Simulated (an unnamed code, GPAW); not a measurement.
# Optical spectrum of KSrCl3 (model structure), level by level

Settings are changed, step by step, from a base run on KSrCl3 (model structure). The structure is a model built here, which may or may not match a known phase. It was built so: All Ca replaced by Sr and F replaced by Cl in the Pm-3m structure of KCaF3. The cell is first relaxed with the unnamed code.

Method: DFT, RPBE, plane-wave PAW (GPAW data sets), scalar-relativistic, RPA, optical limit, in GPAW 26.7.0.

Most raw output is cut from this account.

### 1. The structure

The structure is cubic, space group Pm-3m (No. 221). The conventional cell has a = 5.611 Å, b = 5.611 Å, c = 5.611 Å, α = 90.00°, β = 90.00°, γ = 90.00°. Nearest to Sr lie 6 Cl at 2.81 Å. Nearest to K lie 12 Cl at 3.97 Å. Nearest to Cl lie 2 Sr at 2.81 Å and 4 K at 3.97 Å. All Ca replaced by Sr and F replaced by Cl in the Pm-3m structure of KCaF3. Farther neighbours and most contacts between anions are not listed.

### 2. Relaxation

Spectra hang on bond lengths, so the cell is first brought to its minimum.

This step: DFT, RPBE, plane-wave PAW, default files, scalar-relativistic, relaxation (unnamed code).

The input, input.yaml:

```yaml
crystal:
  lattice:
    - [5.61112095, 0.0, 0.0]
    - [0.0, 5.61112095, 0.0]
    - [0.0, 0.0, 5.61112095]
  atoms:
    - { symbol: Sr, position: [0.0, 0.0, 0.0] }
    - { symbol: K, position: [0.5, 0.5, 0.5] }
    - { symbol: Cl, position: [0.5, 0.0, 0.0] }
    - { symbol: Cl, position: [0.0, 0.0, 0.5] }
    - { symbol: Cl, position: [0.0, 0.5, 0.0] }
kpoints:
  mp_grid: { grid: [4, 4, 4] }
scf:
  occupations: { method: fermi_dirac, width: 0.05 }
hamiltonian:
  xc: rpbe
output:
  forces: true
  stress: true
relax:
  f_tol: 0.02
  max_steps: 50
  cell: {}
```

Run with:

```sh
dft run input.yaml --threads 1 --pin off --max-ram 4096MiB --backend cpu --events-out ev --progress --plain --runs-dir out
```

Run time: 12 s. Hardware: 1 thread of Arm Neoverse V1, shared host; peak memory 0.39 GiB.

Relaxation path:

| step | energy less that of the first step (eV) | largest force component (eV/Å) | pressure (GPa) | volume (Å³) |
| --- | --- | --- | --- | --- |
| 1 | 0.0000 | 0.0000 | 2.02 | 176.66 |
| 2 | -0.0799 | 0.0000 | 0.80 | 185.92 |
| 3 | -0.0984 | 0.0000 | 0.11 | 192.61 |
| 4 | -0.0987 | 0.0000 | 0.00 | 193.77 |
| 5* | -0.0990 | 0.0000 | 0.00 | 193.77 |

Relaxation steps marked * repeat the geometry before them on a plane-wave basis chosen anew for their cell, so energy and pressure can jump there.

Forces are held to the 48 operations that the run works with; a distortion that breaks them can't arise in this run.

| conventional cell, symmetrised | before | after | change |
| --- | --- | --- | --- |
| a (Å) | 5.611 | 5.787 | +3.1 % |
| b (Å) | 5.611 | 5.787 | +3.1 % |
| c (Å) | 5.611 | 5.787 | +3.1 % |
| volume (Å³/atom) | 35.33 | 38.75 | +9.7 % |

The relaxed structure:

```xyz
5
Lattice="5.7867 0.0000 0.0000 0.0000 5.7867 0.0000 0.0000 0.0000 5.7867" Properties=species:S:1:pos:R:3 pbc="T T T"
Sr    0.0000    0.0000    0.0000
K     2.8934    2.8934    2.8934
Cl    2.8934    0.0000    0.0000
Cl    0.0000    0.0000    2.8934
Cl    0.0000    2.8934    0.0000
```

The relaxation ends with a pressure of 0.00 GPa.

### 3. Ground state

The self-consistent density comes first; it also tells whether there is a gap, which decides the occupations and the need for a Drude term.

This step: DFT, RPBE, plane-wave PAW (GPAW data sets), scalar-relativistic, ground state (GPAW 26.7.0).

The input, gs.py:

```python
from ase import Atoms
from ase.dft.bandgap import bandgap
from gpaw import GPAW, PW, FermiDirac

atoms = Atoms(['Sr', 'K', 'Cl', 'Cl', 'Cl'],
              cell=[[5.786715914800, 0.000000000000, 0.000000000000],
                    [0.000000000000, 5.786715914800, 0.000000000000],
                    [0.000000000000, 0.000000000000, 5.786715914800]],
              scaled_positions=[[1.000000000000, 0.000000000000, 0.000000000000],
                                [0.500000000000, 0.500000000000, 0.500000000000],
                                [0.500000000000, 1.000000000000, 0.000000000000],
                                [1.000000000000, 1.000000000000, 0.500000000000],
                                [1.000000000000, 0.500000000000, 0.000000000000]],
              pbc=[True, True, True])
atoms.calc = GPAW(mode=PW(500), xc='RPBE', kpts={'size': (4, 4, 4), 'gamma': True},
                  occupations=FermiDirac(0.05), maxiter=150, txt='gs.txt')
print('energy (eV)', atoms.get_potential_energy())
print('Fermi level (eV)', atoms.calc.get_fermi_level())
print('valence electrons', atoms.calc.get_number_of_electrons())
print('gap (eV)', bandgap(atoms.calc, output=None)[0])
print('direct gap (eV)', bandgap(atoms.calc, direct=True, output=None)[0])
atoms.calc.write('gs.gpw')
```

Run with:

```sh
OMP_NUM_THREADS=1 python gs.py
```

This step gave:

- energy: -18.55 eV
- Fermi energy: 0.9062 eV
- gap on the k-mesh: 4.564 eV
- direct gap on the mesh: 4.794 eV
- electrons: 40

There is a gap, 4.56 eV on this mesh (points off the mesh can give less), so no carriers' term is needed.

### 4. Bands for the response

The response needs many more empty bands than the density does.

This step: DFT, RPBE, plane-wave PAW (GPAW data sets), scalar-relativistic, bands at fixed density (GPAW 26.7.0).

The input, nscf.py:

```python
from ase.dft.bandgap import bandgap
from gpaw import GPAW, FermiDirac

calc = GPAW('gs.gpw').fixed_density(kpts={'size': (6, 6, 6), 'gamma': True}, nbands=87, convergence={'bands': 81},
                                    occupations=FermiDirac(0.001), txt='nscf.txt')
print('gap (eV)', bandgap(calc, output=None)[0])
print('direct gap (eV)', bandgap(calc, direct=True, output=None)[0])
print('top band over the Fermi level (eV)', min(calc.get_eigenvalues(kpt=k)[80] for k in range(len(calc.get_ibz_k_points()))) - calc.get_fermi_level())
calc.write('full.gpw', mode='all')
```

Run with:

```sh
OMP_NUM_THREADS=1 python nscf.py
```

### 5. Dielectric function, RPA

Transitions between filled and empty bands, summed over the zone, give the optical response, so mesh, band count and broadening shape it.

The induced potential is part of this response.

This step: DFT, RPBE, plane-wave PAW (GPAW data sets), scalar-relativistic, RPA, optical limit (GPAW 26.7.0).

The input, df.py:

```python
from gpaw.response.df import DielectricFunction

df = DielectricFunction('full.gpw', frequencies={'type': 'nonlinear', 'domega0': 0.03, 'omega2': 8},
                        ecut=30,
                        eta=0.05,
                        nbands=81,
                        txt='df.txt')
for direction in ['x']:
    df.get_dielectric_function(xc='RPA', direction=direction, filename=f'df_{direction}.csv')
```

Run with:

```sh
OMP_NUM_THREADS=1 python df.py
```

Numbers from this step:

| Item | Value |
| --- | --- |
| electronic dielectric constant ε∞, mean over x, y and z (by symmetry where fewer were run) | 2.113 |

The Im ε, E ∥ x has structure finer than the step of the table below, so its rows give means over 1 eV, whole bins alone (the curve runs from 0 to 19.9 eV). Peaks (eV: height): 6.0: 0.935, 7.0: 2.24, 7.6: 3.49, 9.0: 2.46, 9.6: 2.58, 11.3: 1.25, 15.1: 1.14.

Sum at mesh points, not converged in k; values under the direct gap are tails of Lorentzian lines. The Im ε, E ∥ x by photon energy; means over each step:

| photon energy (eV) | Im ε, E ∥ x |
| --- | --- |
| 1 | 0.00137 |
| 2 | 0.00308 |
| 3 | 0.00586 |
| 4 | 0.0133 |
| 5 | 0.256 |
| 6 | 0.590 |
| 7 | 1.82 |
| 8 | 1.95 |
| 9 | 1.82 |
| 10 | 1.40 |
| 11 | 1.06 |
| 12 | 0.860 |
| 13 | 0.541 |
| 14 | 0.484 |
| 15 | 0.871 |
| 16 | 0.538 |
| 17 | 0.538 |
| 18 | 0.559 |
| 19 | 0.769 |

### 6. Bootstrap kernel with scissors of 0.5 eV

A long-range kernel whose strength is iterated with ε.

This step: DFT, RPBE, plane-wave PAW (GPAW data sets), scalar-relativistic, linear-response TDDFT with the bootstrap kernel, optical limit (GPAW 26.7.0).

Edit df.py of step 5 so:

```diff
@@ -6,4 +6,5 @@
                         nbands=81,
+                        eshift=0.5,
                         txt='df.txt')
 for direction in ['x']:
-    df.get_dielectric_function(xc='RPA', direction=direction, filename=f'df_{direction}.csv')
+    df.get_dielectric_function(xc='Bootstrap', direction=direction, filename=f'df_{direction}.csv')
```

Run with:

```sh
OMP_NUM_THREADS=1 python df.py
```

Read-outs, printed or worked out from the files:

- electronic dielectric constant ε∞, mean over x, y and z (by symmetry where fewer were run): 2.621

The Im ε has structure finer than the step of the table below, so its rows give means over 0.5 eV, whole bins alone (the curve runs from 0 to 19.9 eV). Peaks (eV: height): base run 5.97: 0.935, 6.99: 2.24, 7.55: 3.49, 8.96: 2.46, 9.62: 2.58, 11.33: 1.25, 15.05: 1.14; bootstrap kernel with scissors of 0.5 eV 6.39: 3.87, 7.32: 9.11, 7.67: 5.64, 9.35: 3.01, 15.44: 1.49.

The runs together. Table of Im ε by photon energy; means over each step:

| photon energy (eV) | base run | bootstrap kernel with scissors of 0.5 eV |
| --- | --- | --- |
| 0.5 | 6.6e-4 | 0.00121 |
| 1.0 | 0.00136 | 0.00249 |
| 1.5 | 0.00213 | 0.00394 |
| 2.0 | 0.00305 | 0.00567 |
| 2.5 | 0.00420 | 0.00786 |
| 3.0 | 0.00577 | 0.0108 |
| 3.5 | 0.00812 | 0.0153 |
| 4.0 | 0.0124 | 0.0226 |
| 4.5 | 0.0319 | 0.0375 |
| 5.0 | 0.243 | 0.121 |
| 5.5 | 0.439 | 1.10 |
| 6.0 | 0.644 | 1.85 |
| 6.5 | 0.723 | 2.74 |
| 7.0 | 1.77 | 4.77 |
| 7.5 | 2.90 | 5.74 |
| 8.0 | 1.74 | 2.62 |
| 8.5 | 1.37 | 1.76 |
| 9.0 | 1.95 | 1.79 |
| 9.5 | 2.25 | 2.19 |
| 10.0 | 1.21 | 1.70 |
| 10.5 | 0.912 | 0.813 |
| 11.0 | 1.07 | 0.903 |
| 11.5 | 1.01 | 1.03 |
| 12.0 | 0.904 | 0.910 |
| 12.5 | 0.673 | 0.807 |
| 13.0 | 0.496 | 0.621 |
| 13.5 | 0.451 | 0.527 |
| 14.0 | 0.483 | 0.500 |
| 14.5 | 0.577 | 0.666 |
| 15.0 | 0.966 | 0.850 |
| 15.5 | 0.889 | 1.22 |
| 16.0 | 0.464 | 0.748 |
| 16.5 | 0.452 | 0.454 |
| 17.0 | 0.599 | 0.566 |
| 17.5 | 0.475 | 0.705 |
| 18.0 | 0.557 | 0.578 |
| 18.5 | 0.715 | 0.760 |
| 19.0 | 0.773 | 0.937 |
| 19.5 | 0.738 | 0.817 |

ε∞ goes from 2.11 to 2.62. Kernel and scissors change together here, so their effects are mixed.

### 7. ALDA kernel

The adiabatic LDA kernel adds short-range exchange and correlation to the response; in crystals it binds no excitons.

This step: DFT, RPBE, plane-wave PAW (GPAW data sets), scalar-relativistic, linear-response TDDFT with the ALDA kernel, optical limit (GPAW 26.7.0).

The input, df.py:

```python
from gpaw.response.df import DielectricFunction

df = DielectricFunction('full.gpw', frequencies={'type': 'nonlinear', 'domega0': 0.03, 'omega2': 8},
                        ecut=30,
                        eta=0.05,
                        nbands=81,
                        txt='df.txt')
for direction in ['x']:
    df.get_dielectric_function(xc='ALDA', direction=direction, filename=f'df_{direction}.csv')
```

Run with:

```sh
OMP_NUM_THREADS=1 python df.py
```

This step gave:

| Item | Value |
| --- | --- |
| electronic dielectric constant ε∞, mean over x, y and z (by symmetry where fewer were run) | 2.318 |

The Im ε has structure finer than the step of the table below, so its rows give means over 0.5 eV, whole bins alone (the curve runs from 0 to 19.9 eV). Peaks (eV: height): base run 5.97: 0.935, 6.99: 2.24, 7.55: 3.49, 8.96: 2.46, 9.62: 2.58, 11.33: 1.25, 15.05: 1.14; ALDA kernel 6.93: 3.00, 7.50: 4.03, 8.89: 2.99, 9.62: 2.70, 11.33: 1.56, 14.96: 1.71, 18.62: 1.55.

The runs together. Table of Im ε by photon energy; means over each step:

| photon energy (eV) | base run | ALDA kernel |
| --- | --- | --- |
| 0.5 | 6.6e-4 | 8.0e-4 |
| 1.0 | 0.00136 | 0.00164 |
| 1.5 | 0.00213 | 0.00258 |
| 2.0 | 0.00305 | 0.00369 |
| 2.5 | 0.00420 | 0.00510 |
| 3.0 | 0.00577 | 0.00700 |
| 3.5 | 0.00812 | 0.00986 |
| 4.0 | 0.0124 | 0.0151 |
| 4.5 | 0.0319 | 0.0381 |
| 5.0 | 0.243 | 0.292 |
| 5.5 | 0.439 | 0.541 |
| 6.0 | 0.644 | 0.817 |
| 6.5 | 0.723 | 0.910 |
| 7.0 | 1.77 | 2.42 |
| 7.5 | 2.90 | 3.34 |
| 8.0 | 1.74 | 1.85 |
| 8.5 | 1.37 | 1.54 |
| 9.0 | 1.95 | 2.36 |
| 9.5 | 2.25 | 2.40 |
| 10.0 | 1.21 | 1.19 |
| 10.5 | 0.912 | 0.992 |
| 11.0 | 1.07 | 1.37 |
| 11.5 | 1.01 | 1.34 |
| 12.0 | 0.904 | 1.14 |
| 12.5 | 0.673 | 0.823 |
| 13.0 | 0.496 | 0.643 |
| 13.5 | 0.451 | 0.555 |
| 14.0 | 0.483 | 0.907 |
| 14.5 | 0.577 | 1.09 |
| 15.0 | 0.966 | 1.50 |
| 15.5 | 0.889 | 1.00 |
| 16.0 | 0.464 | 0.625 |
| 16.5 | 0.452 | 0.801 |
| 17.0 | 0.599 | 1.00 |
| 17.5 | 0.475 | 0.846 |
| 18.0 | 0.557 | 1.11 |
| 18.5 | 0.715 | 1.43 |
| 19.0 | 0.773 | 1.19 |
| 19.5 | 0.738 | 1.08 |

ε∞ goes from 2.11 to 2.32.

### 8. Local-field cutoff, 100 eV

Local fields come from the short-wavelength part of the response; the cutoff sets how many plane waves describe it.

This step: DFT, RPBE, plane-wave PAW (GPAW data sets), scalar-relativistic, RPA, optical limit (GPAW 26.7.0).

The input, df.py:

```python
from gpaw.response.df import DielectricFunction

df = DielectricFunction('full.gpw', frequencies={'type': 'nonlinear', 'domega0': 0.03, 'omega2': 8},
                        ecut=100,
                        eta=0.05,
                        nbands=81,
                        txt='df.txt')
for direction in ['x']:
    df.get_dielectric_function(xc='RPA', direction=direction, filename=f'df_{direction}.csv')
```

Run with:

```sh
OMP_NUM_THREADS=1 python df.py
```

Numbers from this step:

```
electronic dielectric constant ε∞, mean over x, y and z (by symmetry where fewer were run) : 2.091
```

The Im ε has structure finer than the step of the table below, so its rows give means over 1 eV, whole bins alone (the curve runs from 0 to 19.9 eV). Peaks (eV: height): base run 6.0: 0.935, 7.0: 2.24, 7.6: 3.49, 9.0: 2.46, 9.6: 2.58, 11.3: 1.25, 15.1: 1.14; local-field cutoff, 100 eV 6.0: 0.918, 7.0: 2.23, 7.6: 3.71, 9.0: 2.26, 9.7: 2.62, 11.3: 1.34, 15.1: 1.04.

The runs together. The Im ε by photon energy; means over each step:

| photon energy (eV) | base run | local-field cutoff, 100 eV |
| --- | --- | --- |
| 1 | 0.00137 | 0.00135 |
| 2 | 0.00308 | 0.00304 |
| 3 | 0.00586 | 0.00577 |
| 4 | 0.0133 | 0.0130 |
| 5 | 0.256 | 0.244 |
| 6 | 0.590 | 0.574 |
| 7 | 1.82 | 1.78 |
| 8 | 1.95 | 2.06 |
| 9 | 1.82 | 1.65 |
| 10 | 1.40 | 1.49 |
| 11 | 1.06 | 1.06 |
| 12 | 0.860 | 0.857 |
| 13 | 0.541 | 0.552 |
| 14 | 0.484 | 0.475 |
| 15 | 0.871 | 0.785 |
| 16 | 0.538 | 0.545 |
| 17 | 0.538 | 0.526 |
| 18 | 0.559 | 0.550 |
| 19 | 0.769 | 0.757 |

ε∞ goes from 2.11 to 2.09.

### 9. Coarser mesh, 2×2×2

A change of the response mesh tests the sum over the zone.

This step: DFT, RPBE, plane-wave PAW (GPAW data sets), scalar-relativistic, bands at fixed density (GPAW 26.7.0).

Edit nscf.py of step 4 so:

```diff
@@ -3,3 +3,3 @@
 
-calc = GPAW('gs.gpw').fixed_density(kpts={'size': (6, 6, 6), 'gamma': True}, nbands=87, convergence={'bands': 81},
+calc = GPAW('gs.gpw').fixed_density(kpts={'size': (2, 2, 2), 'gamma': True}, nbands=87, convergence={'bands': 81},
                                     occupations=FermiDirac(0.001), txt='nscf.txt')
```

Run with:

```sh
OMP_NUM_THREADS=1 python nscf.py
```

Against step 4 (now k-mesh 2×2×2), the gap on the k-mesh stays at 4.56 eV.

### 10. Dielectric function on the coarser mesh, 2×2×2

The spectrum is a sum over the zone, so the mesh is the first thing to converge.

This step: DFT, RPBE, plane-wave PAW (GPAW data sets), scalar-relativistic, RPA, optical limit (GPAW 26.7.0).

Edit df.py of step 8 so:

```diff
@@ -3,3 +3,3 @@
 df = DielectricFunction('full.gpw', frequencies={'type': 'nonlinear', 'domega0': 0.03, 'omega2': 8},
-                        ecut=100,
+                        ecut=30,
                         eta=0.05,
```

Run with:

```sh
OMP_NUM_THREADS=1 python df.py
```

This step gave:

| Item | Value |
| --- | --- |
| electronic dielectric constant ε∞, mean over x, y and z (by symmetry where fewer were run) | 2.191 |
| centre of weight of the strongest loss peak in the window | 9.862 eV |

The sum runs over mesh points 0.54 Å⁻¹ apart with no interpolation, so peaks are partly noise of the mesh and static values carry its error.

The Im ε has structure finer than the step of the table below, so its rows give means over 1 eV, whole bins alone (the curve runs from 0 to 19.9 eV). Peaks (eV: height): base run 6.0: 0.935, 7.0: 2.24, 7.6: 3.49, 9.0: 2.46, 9.6: 2.58, 11.3: 1.25, 15.1: 1.14; dielectric function on the coarser mesh, 2×2×2 4.8: 2.67, 6.7: 6.29, 7.3: 2.61, 8.2: 5.66, 9.3: 7.96, 15.1: 1.93, 17.6: 1.87.

The runs together. The Im ε by photon energy; means over each step:

| photon energy (eV) | base run | dielectric function on the coarser mesh, 2×2×2 |
| --- | --- | --- |
| 1 | 0.00137 | 0.00163 |
| 2 | 0.00308 | 0.00376 |
| 3 | 0.00586 | 0.00772 |
| 4 | 0.0133 | 0.0294 |
| 5 | 0.256 | 0.466 |
| 6 | 0.590 | 0.244 |
| 7 | 1.82 | 2.36 |
| 8 | 1.95 | 2.29 |
| 9 | 1.82 | 2.73 |
| 10 | 1.40 | 0.825 |
| 11 | 1.06 | 0.842 |
| 12 | 0.860 | 0.662 |
| 13 | 0.541 | 0.419 |
| 14 | 0.484 | 0.531 |
| 15 | 0.871 | 1.04 |
| 16 | 0.538 | 0.306 |
| 17 | 0.538 | 0.562 |
| 18 | 0.559 | 0.805 |
| 19 | 0.769 | 0.813 |

ε∞ goes from 2.11 to 2.19.

### 11. Result

Results by setting:

| no. | run | electronic dielectric constant ε∞, mean over x, y and z (by symmetry where fewer were run) |
| --- | --- | --- |
| 1 | dielectric function, RPA | 2.113 |
| 2 | bootstrap kernel with scissors of 0.5 eV | 2.621 |
| 3 | ALDA kernel | 2.318 |
| 4 | local-field cutoff, 100 eV | 2.091 |
| 5 | dielectric function on the coarser mesh, 2×2×2 | 2.191 |

### 12. What came out

- electronic dielectric constant ε∞, mean over x, y and z (by symmetry where fewer were run) (RPA): 2.11

What this shows: ε∞ moves most in “bootstrap kernel with scissors of 0.5 eV” (+24 %), “ALDA kernel” (+10 %) and “dielectric function on the coarser mesh, 2×2×2” (+4 %). On the mesh the gap is 4.56 eV and the least direct gap 4.79 eV, so on this mesh the band edges lie at different points. Across the runs of step 11 the electronic dielectric constant ε∞, mean over x, y and z (by symmetry where fewer were run) runs from 2.09 (local-field cutoff, 100 eV) to 2.62 (bootstrap kernel with scissors of 0.5 eV). In the base spectrum excitons and phonon-assisted transitions are missing; RPBE gaps are as a rule too small, which pulls the onset down and ε∞ up. Long-range and bootstrap kernels model the attraction of electron and hole only roughly. In the base run the sum runs over mesh points 0.18 Å⁻¹ apart with no interpolation, so peaks are partly noise of the mesh and static values carry its error.

[Machine, clock and banner lines and Python warnings are left out of the logs.]

[Logs are printed without paths, hosts, clocks, repeated set-up lines and the standing remarks that a program may print on its own settings, such as how far it seeks lower states.]

[Hosts, paths, dates, database ids (printed as entryN), source tags and the programs' standing remarks are cut or masked in the printed files.]
